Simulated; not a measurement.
# TaC (Fm-3m): phonon-mediated transition temperature

Wanted: λ, ω_log and Tc of TaC (Fm-3m). The cell shown first is a relaxed one, from steps not shown here.

Main program and level: unnamed code; DFT PBE, scalar-relativistic, plane waves, PAW.

**What experiment says.**

For TaC (single crystal grown from Co flux, possibly slightly carbon deficient), “Superconductivity in centrosymmetric topological superconductor candidate TaC” (2021, arxiv:2102.02003) gives, by specific heat: superconducting transition temperature (Tc from s-wave fit to the specific heat) 9.7 K.

## (1) The cell after earlier relaxation steps

The structure is cubic, space group Fm-3m (No. 225). Conventional cell: a = 4.476 Å, b = 4.476 Å, c = 4.476 Å, α = 90.00°, β = 90.00°, γ = 90.00°. Ta has 6 C at 2.24 Å nearest. C has 6 Ta at 2.24 Å nearest. Farther neighbours are not listed.

## (2) Resistivity: q 4×4×4, k 12×12×12, scattering 20×20×20

The run that gives the couplings also evaluates McMillan's and Allen and Dynes's formulas and, where asked, the Eliashberg equations, over a range of μ*.

input.yaml

```yaml
crystal:
  lattice:
    - [0.0, 2.2378159786, 2.2378159786]
    - [2.2378159786, 0.0, 2.2378159786]
    - [2.2378159786, 2.2378159786, 0.0]
  atoms:
    - { symbol: Ta, position: [0.0, 0.0, 0.0] }
    - { symbol: C, position: [0.5, 0.5, 0.5] }
kpoints:
  mp_grid: { grid: [12, 12, 12] }
hamiltonian:
  xc: pbe
scf:
  occupations: { method: methfessel_paxton, width: 0.2 }
output:
  eigenvalues: true
phonons:
  method: dfpt
  qmesh: [4, 4, 4]
  temperatures: { t_max: 1000, t_step: 50 }
  qpath:
    path:
      - [[0.0, 0.0, 0.0], [0.5, 0.0, 0.5], [0.625, 0.25, 0.625]]
      - [[0.375, 0.375, 0.75], [0.0, 0.0, 0.0], [0.5, 0.5, 0.5], [0.5, 0.25, 0.75], [0.5, 0.0, 0.5]]
    npoints: 10
  electrical_resistivity:
    mesh: [20, 20, 20]
    temperatures: [20.0, 50.0, 80.0, 100.0, 150.0, 200.0, 273.0, 300.0, 400.0, 500.0, 600.0, 800.0]
  superconductivity: { mesh: [20, 20, 20] }
```

Run with:

```
$ dft run input.yaml --threads 4 --pin off --max-ram 10240MiB --backend cpu --events-out ev --progress --plain --runs-dir out
```

Numbers of over 12 decimals in the logs are rounded to 6 here.

What it wrote:

```text
Engine: dft, x86_64-unknown-linux-gnu
Pseudopotentials: kind: paw
Pseudopotential: Ta, paw, valence charge 13, recommended cutoff 420 eV (normal), Ta.paw
Pseudopotential: C, paw, valence charge 4, recommended cutoff 420 eV (normal), C.paw
Functional definition: PBE
  parameter kappa = 0.804
  parameter beta = 0.066725
  exchange = pbe_x(kappa = kappa, mu = beta*pi^2/3)
  correlation = pbe_c(beta = beta)
Crystal: 2 atoms, lattice volume = 22.413 Å³
Basis set: ecut = 420 eV, 411 PW (Γ), exchange–correlation on 48×48×48 points (8 copies of the dense FFT grid, shifted against one another)
Bands: 13, of which v1, the nominal top of the filled ones, is band 9 counted from 1 (8 counted from 0)
Symmetry: 48 space group operations
k-points: 72 of 1728
Non-local potential: Ta, projectors of the file, l = 0: 3, l = 1: 2, l = 2: 2, l = 3: 1
Non-local potential: C, projectors of the file, l = 0: 2, l = 1: 2, l = 2: 1
PAW form: soft (Blöchl's): semilocal exchange-correlation on the pseudo side does not see the compensation charge
PAW one-centre angular grid: Ta, 590 points (default); XC on 64 Gauss nodes
PAW one-centre angular grid: C, 110 points (default); XC on 64 Gauss nodes
Initial density: superposition of atomic densities (neutral atoms: chi_scale 0, normalization atom), corrected by the library's trained network
Initial wavefunctions: pseudopotential atomic-orbital guess
Functional: x = pbe(κ = 0.804, μ = 0.219515), c = pbe(β = 0.066725)
SCF iter   1: F=—  HF=-10184.383820 eV  |F-HF|=—  |Δ(HF+E_count)|=         —  Δρ=2.06e-3  dr2=8.51e-4  ethr=1.77e-3  ⟨swp⟩=5.1  Hψ=10817  notcnv=0  defer=9
automatic band count: the SCF goes on with 17 bands, as 13 were too few: they end inside the smearing window of the response
preconditioner: auto → none  [metal: Δε(μ)=0.039 eV  Ē_g=14.492 eV  σ=0.200 eV  W_gap=0.16  n_scr=8 (ndim 8)  ℏωp=23.5 eV  f_vac=0.000  D(μ)=0.95/eV (n_scr^D=8)  sad-step TF]
SCF iter   2: F=—  HF=-10184.383451 eV  |F-HF|=—  |Δ(HF+E_count)|=   3.69e-4  S|Δr|=    0.00e0  Δρ=1.58e-3  dr2=5.99e-4  ethr=5.01e-6  ⟨swp⟩=2.0  Hψ=1972  notcnv=0  defer=9
SCF iter   3: F=—  HF=-10184.383405 eV  |F-HF|=—  |Δ(HF+E_count)|=   4.59e-5  S|Δr|=    0.00e0  Δρ=2.63e-4  dr2=3.86e-6  ethr=3.53e-6  ⟨swp⟩=2.1  Hψ=1279  notcnv=0  defer=9
SCF iter   4: F=—  HF=-10184.383408 eV  |F-HF|=—  |Δ(HF+E_count)|=   2.50e-6  S|Δr|=    0.00e0  Δρ=8.01e-5  dr2=3.09e-7  ethr=2.27e-8  ⟨swp⟩=1.9  Hψ=1231  notcnv=0  defer=9
SCF iter   5: F=—  HF=-10184.383408 eV  |F-HF|=—  |Δ(HF+E_count)|=   4.41e-7  S|Δr|=    0.00e0  Δρ=4.31e-6  dr2=2.12e-9  ethr=1.82e-9  ⟨swp⟩=2.6  Hψ=1492  notcnv=0  defer=9
SCF iter   6: F=—  HF=-10184.383408 eV  |F-HF|=—  |Δ(HF+E_count)|=  8.19e-11  S|Δr|=    0.00e0  Δρ=1.27e-6  dr2=1.78e-10  ethr=1.24e-11  ⟨swp⟩=2.2  Hψ=1427  notcnv=0  defer=9
SCF iter   7: F=-10184.383408 eV  HF=-10184.383408 eV  |F-HF|=3.64e-12  |Δ(HF+E_count)|=  1.82e-11  S|Δr|=    0.00e0  Δρ=2.27e-7  dr2=6.00e-12  ethr=1.00e-12  ⟨swp⟩=7.2  Hψ=5791  notcnv=0
SCF 1 converged in 7 iterations: F = -10184.383408 eV  dr2 = 6.00e-12
[...]
phonons: the bands overlap, so this run is a metal and interpolates without the dipole-dipole term. If the crystal is really an insulator or semiconductor, its LO-TO splitting is missing
NSCF: frozen V_eff on 72 k-points
NSCF: frozen V_eff on 163 k-points
DFPT response loops at q = (0, 0, 0) (fractional): preconditioner auto → Kerker (q_TF=auto, 2.605 Å⁻¹) (partly filled bands, converged f_vac=0.000); β = 1.00, the filter's whole step (`scf.mixing.beta` (0.50) is not read by the response loops under this deck's `scf.mixing.preconditioner`; to damp them name `kerker` or `kerker_dos`, under which they read `scf.mixing.beta`, and type it under 1.00, their step now; both keys bind the ground state too); Broyden in place of MSR1
NSCF: frozen V_eff on 1872 k-points
[...]
Hall coefficient in a weak field at 500 K (a third of the trace): -1.018e-10 m³/C (as a tensor it moves by 5.4 % between the two finest meshes); by each state's relaxation time: -9.885e-11 m³/C; by a constant relaxation time: -1.026e-10 m³/C
  mean free path at 600 K (of a tensor a third of its trace): 2.00 nm by what each carries, 1.96 by the Fermi surface alone
  Hall coefficient in a weak field at 600 K (a third of the trace): -1.019e-10 m³/C (as a tensor it moves by 5.2 % between the two finest meshes); by each state's relaxation time: -9.890e-11 m³/C; by a constant relaxation time: -1.026e-10 m³/C
  mean free path at 800 K (of a tensor a third of its trace): 1.48 nm by what each carries, 1.45 by the Fermi surface alone
  Hall coefficient in a weak field at 800 K (a third of the trace): -1.020e-10 m³/C (as a tensor it moves by 4.7 % between the two finest meshes); by each state's relaxation time: -9.908e-11 m³/C; by a constant relaxation time: -1.026e-10 m³/C
  the resistivity times a path that all electrons share, by the Fermi surface of the deck's mesh alone (a third of the trace): 7.076e-16 Ω·m²
  not converged in the mesh (λ; λ_tr; the resistivity at 20 K by 5.72 %; the resistivity at 50 K by 5.84 %; the resistivity at 80 K by 4.40 %; the resistivity at 100 K by 3.57 %; the resistivity at 150 K by 2.73 %; the resistivity at 200 K by 2.50 %; the resistivity at 273 K by 2.40 %; the resistivity at 300 K by 2.39 %; the resistivity at 400 K by 2.36 %; the resistivity at 500 K by 2.34 %; the resistivity at 600 K  [...]
  vibrations of 64 cells: unjudged by the run; compare a larger repeat
  the changes of the potential over all sites missed a rigid shift's by 0.00 % (the site terms' by 0.02 %)
  at the force constants' own smearing the fine mesh and the k-points of their solves give squared frequencies that differ by 60.6 % of the larger at the most, at (0, 0, -0.5)
--- Superconductivity: potentials and phonons of a 4×4×4 supercell ---
           mesh         λ    ħω_log (meV)  μ* declared at (meV)
       20×20×20    0.8025          21.284               37.519
       10×10×10    0.7742          21.499               37.462
          5×5×5    0.7515          22.204               37.963
  λ by the species' shares of the modes' patterns: Ta 0.6257, C 0.1768
  with the Fermi level up to 82.9 meV (the hardest mode) off, states and modes as they are: density of states 0.3125 to 0.3215 /eV of one spin and cell, λ 0.7926 to 0.8150
  transition temperature on the deck's mesh (K), isotropic and anisotropic, restricted to the Fermi surface (FSR) and over the full bandwidth (FBW), and the last with the density of states resolved in a narrower window:
        μ*   McMillan   Allen–Dynes      iso. FSR      iso. FBW    aniso. FSR    aniso. FBW  narrow window
      0.08     13.213        14.025        12.334        12.333        12.586        12.575         12.580
      0.10     11.649        12.291        10.574        10.574        10.821        10.810         10.815
      0.12     10.146        10.652         8.978         8.977         9.218         9.208          9.212
      0.13      9.421         9.869         8.239         8.239         8.475         8.467          8.470
      0.14      8.715         9.111         7.541         7.541         7.773         7.766          7.768
      0.16      7.366         7.672         6.261         6.263         6.484         6.479          6.480
      0.20      4.954         5.130         4.151         4.155         4.350         4.350          4.349
  isotope coefficients −∂ln Tc/∂ln M under μ* = 0.13, the force constants as they are, of the isotropic transitions restricted to the Fermi surface and over the full bandwidth: Ta 0.448 and 0.448, C -0.022 and -0.022
  gaps at the Fermi level over the full bandwidth under μ* = 0.1, 2.703 K: 1.405 to 1.959 meV
  gaps at the Fermi level over the full bandwidth under μ* = 0.13, 2.117 K: 1.062 to 1.518 meV
  gaps at the Fermi level over the full bandwidth under μ* = 0.16, 1.620 K: 0.760 to 1.152 meV
  not converged in the mesh (λ, the transition temperature): between neighbouring meshes, the two finest first, λ moves by 3.54 % and 2.92 % and the anisotropic transition temperature over the full bandwidth at μ* = 0.13 by 7.41 % and 2.56 %; converged means that the two finest part by at most 2.00 % and 5.00 %
  vibrations of 64 cells: unjudged by the run; compare a larger repeat
  the changes of the potential over all sites missed a rigid shift's by 0.00 % (the site terms' by 0.02 %)
  at the force constants' own smearing the fine mesh and the k-points of their solves give squared frequencies that differ by 60.6 % of the larger at the most, at (0, 0, -0.5)
[key lines of the parts left out:]
SCF converged after 7 iterations
Free energy (F): -10184.383408 eV
Fermi energy:    19.710184 eV
```

Elapsed: 7.3 min, on 4 threads of Intel Xeon Platinum 8259CL at 2.50GHz (Skylake/Cascade Lake), shared host; peak memory 5 GiB; 28 min of CPU time.

Reading the cycles: dr2 is the Hartree energy of the density residual (eV), the measure of convergence; HF is the Harris–Foulkes estimate of the energy, which meets the free energy F at convergence.

This step gave:

- volume per atom: 11.21 Å³
- metallic on mesh: yes
- gap on the k-mesh: 0 eV
- zero point energy: 0.1350 eV/cell
- share of imaginary modes in the plain interpolation between solved wavevectors: 0
- highest frequency, solved or plainly interpolated: 649.7 cm⁻¹
- Debye temperature (second moment): 803 K
- resistivity at 300 K: 16.6 μΩ cm
- coupling constant λ: 0.8025
- density of states at the Fermi level: 0.3156 states/eV a spin and cell
- log mean phonon energy ħω_log: 21.28 meV
- transport coupling constant λ_tr: 1.066, 1.066, 1.066 (xx, yy, zz)
- Drude plasma energy: 8.159, 8.159, 8.159 eV (xx, yy, zz)
- resistivity times mean free path: 7.076, 7.076, 7.076 × 10⁻¹⁶ Ω m² (xx, yy, zz)
- second-moment phonon energy ħω₂: 37.52 meV
- coupling λ by branch: 0.29, 0.179, 0.16, 0.0547, 0.0542, 0.066 (branches by rank of frequency)

Transition temperatures:

```
  μ*  McMillan Tc (K)  Allen–Dynes Tc (K)  isotropic Fermi-surface Tc (K)  isotropic full bandwidth Tc (K)  anisotropic Fermi-surface Tc (K)  anisotropic full bandwidth Tc (K)  anisotropic narrow window Tc (K)
0.08             13.2                  14                            12.3                             12.3                              12.6                               12.6                              12.6
 0.1             11.6                12.3                            10.6                             10.6                              10.8                               10.8                              10.8
0.12             10.1                10.7                            8.98                             8.98                              9.22                               9.21                              9.21
0.13             9.42                9.87                            8.24                             8.24                              8.48                               8.47                              8.47
0.14             8.72                9.11                            7.54                             7.54                              7.77                               7.77                              7.77
0.16             7.37                7.67                            6.26                             6.26                              6.48                               6.48                              6.48
 0.2             4.95                5.13                            4.15                             4.16                              4.35                               4.35                              4.35
```

The Eliashberg function α²F has structure finer than the step of the table below, so its rows give means over 2.5 meV, whole bins alone (the curve runs from 0.324 to 82.6 meV). Peaks (meV: height): α²F 12.63: 0.672, 19.11: 0.696, 74.81: 1.10, 76.75: 0.636; α²F tr 12.63: 1.03, 19.11: 0.853, 74.81: 1.33, 76.75: 0.718.

Eliashberg function α²F against phonon energy; means over each step:

```
phonon energy (meV)      α²F   α²F tr
                2.5   9.5e-5   2.0e-5
                5.0   7.1e-4   1.8e-4
                7.5  0.00220   8.9e-4
               10.0   0.0484   0.0691
               12.5    0.513    0.774
               15.0    0.489    0.720
               17.5    0.423    0.557
               20.0    0.448    0.522
               22.5  0.00964  0.00906
               25.0        0        0
               27.5        0        0
               30.0        0        0
               32.5        0        0
               35.0        0        0
               37.5        0        0
               40.0        0        0
               42.5        0        0
               45.0        0        0
               47.5        0        0
               50.0        0        0
               52.5        0        0
               55.0        0        0
               57.5        0        0
               60.0        0        0
               62.5        0        0
               65.0        0        0
               67.5    0.110   0.0829
               70.0    0.315    0.287
               72.5    0.510    0.492
               75.0    0.786    0.928
               77.5    0.505    0.601
               80.0    0.336    0.424
```

The Eliashberg function α²F has structure finer than the step of the table below, so its rows give means over 2.5 meV, whole bins alone (the curve runs from 0.324 to 82.6 meV). Peaks (meV: height): α²F 12.63: 0.672, 19.11: 0.696, 74.81: 1.10, 76.75: 0.636; Ta 12.63: 0.669, 19.11: 0.691; C 74.81: 1.10, 76.75: 0.634.

Eliashberg function α²F against phonon energy; means over each step:

```
phonon energy (meV)      α²F       Ta        C
                2.5   9.5e-5   9.1e-5        0
                5.0   7.1e-4   6.9e-4   1.7e-5
                7.5  0.00220  0.00208   1.1e-4
               10.0   0.0484   0.0482   3.1e-4
               12.5    0.513    0.511  0.00208
               15.0    0.489    0.486  0.00261
               17.5    0.423    0.420  0.00297
               20.0    0.448    0.444  0.00339
               22.5  0.00964  0.00959   4.5e-5
               25.0        0        0        0
               27.5        0        0        0
               30.0        0        0        0
               32.5        0        0        0
               35.0        0        0        0
               37.5        0        0        0
               40.0        0        0        0
               42.5        0        0        0
               45.0        0        0        0
               47.5        0        0        0
               50.0        0        0        0
               52.5        0        0        0
               55.0        0        0        0
               57.5        0        0        0
               60.0        0        0        0
               62.5        0        0        0
               65.0        0        0        0
               67.5    0.110  0.00470    0.106
               70.0    0.315  0.00748    0.307
               72.5    0.510  0.00623    0.504
               75.0    0.786  0.00438    0.782
               77.5    0.505  0.00172    0.503
               80.0    0.336   4.3e-4    0.336
```

Anisotropic full-bandwidth solution, weighted at the Fermi level. Gaps:

```
 mu*  T (K)  mean gap (meV)  5 % (meV)  95 % (meV)  mean Z
 0.1    2.7            1.72       1.52        1.92    1.79
 0.1   5.41            1.65       1.46        1.84    1.79
 0.1   8.11            1.35       1.19         1.5    1.79
 0.1   9.73           0.919      0.814        1.02     1.8
0.13   2.12            1.32       1.16        1.49    1.79
0.13   4.23            1.27       1.11        1.43    1.79
0.13   6.35            1.03      0.906        1.16     1.8
0.13   7.62           0.704      0.618        0.79     1.8
0.16   1.62           0.999      0.857        1.13     1.8
0.16   3.24           0.957      0.821        1.08     1.8
0.16   4.86           0.777      0.669        0.88     1.8
0.16   5.83           0.528      0.455       0.598     1.8
```

Table of dTc/da2F by phonon energy:

```
phonon energy (meV)  dTc/da2F (K/meV)
                  5              4.15
                 10              3.82
                 15              3.23
                 20              2.75
                 25              2.37
                 30              2.08
                 35              1.83
                 40              1.63
                 45              1.47
                 50              1.34
                 55              1.22
                 60              1.12
                 65              1.03
                 70             0.958
                 75             0.891
                 80             0.831
```

The share of the Fermi-level states by lambda of a state:

```
lambda of a state  share of the Fermi-level states
            0.575                                0
            0.591                                0
            0.607                                0
            0.623                           2.0e-4
            0.639                           0.0028
            0.655                           0.0028
            0.671                           0.0749
            0.687                           0.0623
            0.703                            0.073
            0.719                           0.0568
            0.735                           3.0e-4
            0.751                           0.0418
            0.767                           0.0708
            0.783                           0.0144
            0.800                            0.092
            0.816                           0.0249
            0.832                            0.108
            0.848                           0.0586
            0.864                           0.0877
            0.880                           0.0732
            0.896                           0.0725
            0.912                           0.0183
            0.928                           0.0268
            0.944                           0.0378
```

## (3) Summary of results

| Property | Result |
| --- | --- |
| meshes | q 4×4×4, k 12×12×12, scattering 20×20×20 |
| coupling constant λ | 0.802 |
| log mean phonon energy ħω_log | 21.3 meV |
| Allen–Dynes Tc at μ* = 0.1 | 12.3 K |
| Allen–Dynes Tc at μ* = 0.13 | 9.87 K |
| anisotropic Eliashberg Tc at μ* = 0.1 | 10.8 K |
| anisotropic Eliashberg Tc at μ* = 0.13 | 8.47 K |

In the last run (PBE, q 4×4×4, k 12×12×12, scattering 20×20×20), with λ = 0.80 and ħω_log = 21.3 meV, Tc at μ* = 0.13 is 9.4 K by McMillan's formula, 9.9 K by Allen and Dynes's and 8.5 K by the anisotropic Eliashberg equations. Allen and Dynes's formula meets the measured 9.7 K at μ* near 0.13. Raising μ* from 0.10 to 0.16 lowers the Allen–Dynes value from 12 to 7.7 K. The mean gap at a quarter of Tc gives 2Δ/k_B Tc = 3.62, against 3.53 in weak-coupling theory. By the run's own test λ is not converged in the fine mesh: it moves by 4 % between the two finest. The run's transport test calls it not converged in the mesh; ρ(300 K) moves by 2 % in the component that moves most. No spin–orbit coupling, which matters for Ta. μ* is a typed number, phonons are harmonic, and spin fluctuations are left out; at μ* = 0.13 McMillan's formula turns 1 % in λ into about 2.4 % in Tc.

Calculation against experiment:

| quantity | measured | Allen–Dynes, PBE, q 4×4×4, fine 20×20×20 | Eliashberg, PBE, q 4×4×4, fine 20×20×20 |
| --- | --- | --- | --- |
| superconducting transition temperature (μ* = 0.13) (kelvin) | 9.7 | 9.87 (+1.8 %) | 8.47 (-12.7 %) |

Measured values from arxiv:2102.02003 (2021).

**Verdict.** For the superconducting transition temperature, of the levels listed nearest comes Allen–Dynes, PBE, q 4×4×4, fine 20×20×20 (+1.8 %, good agreement) and farthest Eliashberg, PBE, q 4×4×4, fine 20×20×20 (-12.7 %, fair agreement). Limits of convergence are named above.

[Logs are printed without paths, hosts, clocks, repeated set-up lines and the standing remarks that a program may print on its own settings, such as how far it seeks lower states.]

[Hosts, paths, dates, database ids (printed as entryN), source tags and the programs' standing remarks are cut or masked in the printed files.]
